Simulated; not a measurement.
# The complex V_Zr-V_O in ZrO2 (Pca2_1) at charge −2, part 2 of 2

One charge state (−2) of a complex in ZrO2 (Pca2_1), run in a cell of 96 host atoms with 1 Zr and 1 O taken out.

Plane-wave PAW DFT, PBEsol; relaxation and single points of a defect supercell at fixed charge in a uniform background.

So far: Starting point; Relaxation, PBEsol.

## 3. Levels and charges at this geometry

Level of this step: plane-wave PAW DFT, PBEsol; single point of a charged defect supercell on the structure relaxed with PBEsol; PAW set soft_1.

The relaxed structure is kept and the sampling changed to a 2×2×2 shifted mesh. This run also reports how far each state near the gap is spread.

The sampling is now a 2×2×2 shifted mesh.

qm2.point/input.yaml reads:

```yaml
crystal:
  checkpoint: "../qm2.relax.run"
  host: checkpoint
total_charge: -2
basis:
  ecutwfc: 420
  xc_grid: 2
hamiltonian:
  xc: pbesol
  pseudopotentials: { kind: paw, paw: { folder: soft_1 }, xc_functional: pbe }
kpoints:
  mp_grid: { grid: [2, 2, 2], shift: [0.5, 0.5, 0.5] }
scf:
  occupations: { method: fermi_dirac, width: 0.01 }
  max_iter: 60
output:
  forces: true
  eigenvalues: true
  charged_corrections:
    epsilon: [5.41, 5.73, 5.43]
    static_epsilon: [22.67, 29.02, 27.41]
    defect_position: [0.550048, 0.450696, 0.588981]
  eigenstates: { localisation: true }
  populations: true
checkpoint:
  read: "../qm2.relax.run"
  write: "../qm2.point.run"
  compress: false
  write_wavefunctions: false
  write_every: 100000
```

On the command line:

```
$ dft run input.yaml --threads 4 --pin off --max-ram 15073MiB --backend cpu --events-out ev --progress --plain --runs-dir out
```

Numbers of over 12 decimals in the logs are rounded to 6 here.

The program printed:

```text
[...]
crystal.checkpoint: the structure is that of <dir>, a `relax` run, at its step 8: its result, under pbesol at a charge of -2 e; 94 atoms read, 0 with a starting moment; crystal.structure_sha256 for this input is
[...]
Crystal: 94 atoms, lattice volume = 1076.888 Å³
Basis set: ecut = 420 eV, 21045 PW (Γ), exchange–correlation on 144×160×144 points (8 copies of the dense FFT grid, shifted against one another)
Bands: 470, of which v1, the nominal top of the filled ones, is band 376 counted from 1 (375 counted from 0)
Symmetry: 1 space group operations
[...]
k-points: 4 of 8 (time reversal used)
[...]
SCF iter   6: F=-163460.444414 eV  HF=-163460.444414 eV  |F-HF|=1.02e-9  |Δ(HF+E_count)|=   2.42e-8  Δρ=8.81e-7  dr2=8.04e-9  ethr=1.33e-11  ⟨swp⟩=3.0  Hψ=5952  notcnv=0
SCF 1 converged in 6 iterations: F = -163460.444414 eV  dr2 = 8.04e-9
[...]
SCF converged after 6 iterations
Free energy (F): -163460.444414 eV
[...]
Internal energy: -163460.444414 eV  (E = F + TS)
E sigma→0 (E₀):  -163460.444414 eV
Fermi energy:    12.619466 eV
[...]
--- Forces (eV/Å), atoms counted from 1 ---
  atom   1  Zr     0.00074198     0.00153603    -0.00154308
  atom   2  Zr     0.00715757     0.00384020     0.00981632
  [... 1 atom left out ...]
  atom   4  Zr     0.00201239    -0.00094400    -0.00615426
  [... 7 atoms left out ...]
  atom  12  O     -0.00331796    -0.00063673     0.00291654
  [... 23 atoms left out ...]
  atom  36  O      0.00885260     0.00749928    -0.00314132
  [... 5 atoms left out ...]
  atom  42  O     -0.00068318    -0.00161559     0.00164363
  [... 34 atoms left out ...]
  atom  77  Zr     0.00078953     0.00867025     0.00450782
  [... 6 atoms left out ...]
  atom  84  O     -0.01190434    -0.00420847     0.00906021
  [... 1 atom left out ...]
  atom  86  O     -0.00094947     0.00708580    -0.00249639
  [... 2 atoms left out ...]
  atom  89  O      0.00352046     0.00179887     0.00132292
  [... 1 atom left out ...]
  atom  91  O      0.00243572     0.00247473    -0.00340708
  [... 1 atom left out ...]
  atom  93  O      0.00072658    -0.00578648    -0.01507442
  [... 1 atom left out ...]
  max |Σ_I F_I| component: 3.65e-5 eV/Å
[...]
F Makov-Payne    = n/a  (the rows are of the electrons' constant alone; dft place-levels tells what screens the charge)
[...]
--- Band table (eV) ---
[...]
[... further k-points left out ...]
--- Löwdin populations: 94 sites ---
  site symbol       q [e]
     0     Zr     10.5981
     1     Zr     10.5833
  [... 1 atom left out ...]
     3     Zr     10.5996
  [... 7 atoms left out ...]
    11      O      6.6589
  [... 23 atoms left out ...]
    35      O      6.6278
  [... 5 atoms left out ...]
    41      O      6.6309
  [... 34 atoms left out ...]
    76     Zr     10.6015
  [... 6 atoms left out ...]
    83      O      6.6675
  [... 1 atom left out ...]
    85      O      6.6142
  [... 2 atoms left out ...]
    88      O      6.6879
  [... 1 atom left out ...]
    90      O      6.6083
  [... 1 atom left out ...]
    92      O      6.6294
  [... 1 atom left out ...]
  spilling = 0.004260 (of n_electrons = 752.000000)
```

Wall time 3.4 min (4 threads of Arm Neoverse V2, shared host); peak memory 8.2 GiB; 14 min of CPU time.

Under PBEsol at a 2×2×2 shifted mesh the largest force component on this structure is 0.02 eV/Å.

States next to the filling edge at the first k-point, on the run's own zero (eigenstates.tsv). The participation number counts the atoms that a state is spread over, of 94; bands count from 0.

| spin | band | energy (eV) | occupation | participation | largest share on | share |
| --- | --- | --- | --- | --- | --- | --- |
| both | 370 | 10.447 | 2.00 | 32.0 | O42 | 0.11 |
| both | 371 | 10.466 | 2.00 | 34.5 | O42 | 0.08 |
| both | 372 | 10.516 | 2.00 | 26.1 | O42 | 0.10 |
| both | 373 | 10.536 | 2.00 | 32.4 | O88 | 0.06 |
| both | 374 | 10.653 | 2.00 | 15.3 | O86 | 0.15 |
| both | 375 | 10.752 | 2.00 | 8.1 | O36 | 0.26 |
| both | 376 | 14.479 | 0.00 | 33.5 | Zr4 | 0.10 |
| both | 377 | 14.596 | 0.00 | 45.4 | Zr1 | 0.05 |
| both | 378 | 14.633 | 0.00 | 44.1 | Zr4 | 0.07 |
| both | 379 | 14.645 | 0.00 | 50.6 | Zr7 | 0.04 |
| both | 380 | 14.719 | 0.00 | 42.3 | Zr27 | 0.08 |

Under PBEsol at the first k-point of a 2×2×2 shifted mesh, the highest filled state is spread over 8 of 94 atoms, and the lowest empty one, 3.73 eV above it, is spread over 34 of 94 atoms.

Löwdin populations of the atoms near the centre, and their excess over far atoms of the same element, which can also hold differences between inequivalent host sites (the log counts sites from 0):

| atom | distance from the centre (Å) | electrons | excess |
| --- | --- | --- | --- |
| O42 | 2.25 | 6.631 | -0.044 |
| O91 | 2.54 | 6.608 | -0.067 |
| O86 | 2.71 | 6.614 | -0.061 |
| O84 | 2.85 | 6.668 | -0.007 |
| O36 | 2.92 | 6.628 | -0.047 |
| O89 | 2.95 | 6.688 | 0.013 |
| Zr4 | 3.04 | 10.600 | -0.001 |
| O12 | 3.05 | 6.659 | -0.016 |

From the caveats of place-levels on the PBEsol run of this state at a 2×2×2 shifted mesh, each cut to its opening words:

- charge −2: it parts from the run at its places by a charge that spreads by about 3.9 Å along one vector (1.8 Å or more is wide), by its potential at epsilon [5.41, 5.73, [...]
- charge −2: the far atoms show a dipole or second moment of the defect's charge, for which the correction takes or leaves out 0.083 eV: further moments aren't read, and [...]
- charge −2: its displacements don't fall off away from the defect: farther atoms stand 0.049 Å off the host's places

## 4. What came out

```yaml
charge: −2
total_moment: none, the run has no spin polarisation
energy_gained_in_the_first_finished_relaxation_of_this_state_as_set_up: 5.90 eV, from the randomly displaced start
largest_displacement_from_the_ideal_sites: 0.60 Å
atoms_nearest_to_the_centre: O 2.25, O 2.54, O 2.71, O 2.85, O 2.92, O 2.95 Å
highest_filled_state_at_the_first_k_point: spread over 8 of 94 atoms
lowest_empty_state_at_the_first_k_point: 3.73 eV above it, spread over 34 of 94 atoms
```

In words: At charge −2 the cell relaxes by 5.90 eV from its start (a figure that depends in part on that start) in its first finished relaxation; after the last one (PBEsol) atoms stand up to 0.60 Å from the ideal sites; at the first k-point the highest filled state is spread over 8 of 94 atoms and the lowest empty one lies 3.73 eV above it. place-levels (PBEsol) holds charge −2 at 0 μB (lowest) and 2 μB (3.39 eV over the lowest), and puts (−1/−2) at 0.38 eV (no change of the lowest state) and (−2/−3) at 3.80 eV above the valence top, with a gap of 3.86 eV. The energy fell by 5.904 eV from the randomly displaced start; against the sites as typed, O36 ends farthest off, by 0.60 Å, once the mean shift is taken out. Against a neutral run at the same places, place-levels reads the difference in charge as wide (3.87 Å where it is widest against the cell, wide from 1.76 Å); the carrier so read can be that of either run. What this leaves open: PBEsol makes the gap too small and tends to spread out bound carriers.

[Logs are printed without paths, hosts, clocks, repeated set-up lines and the standing remarks that a program may print on its own settings, such as how far it seeks lower states.]

[Hosts, paths, dates, database ids (printed as entryN), source tags and the programs' standing remarks are cut or masked in the printed files.]

[A defect's name tells the site on which it was built; relaxed atoms can leave that site.]

[For some hosts the program warned that the k-mesh of the response run may be too coarse for force constants and the static dielectric constant; such warnings are not shown here.]
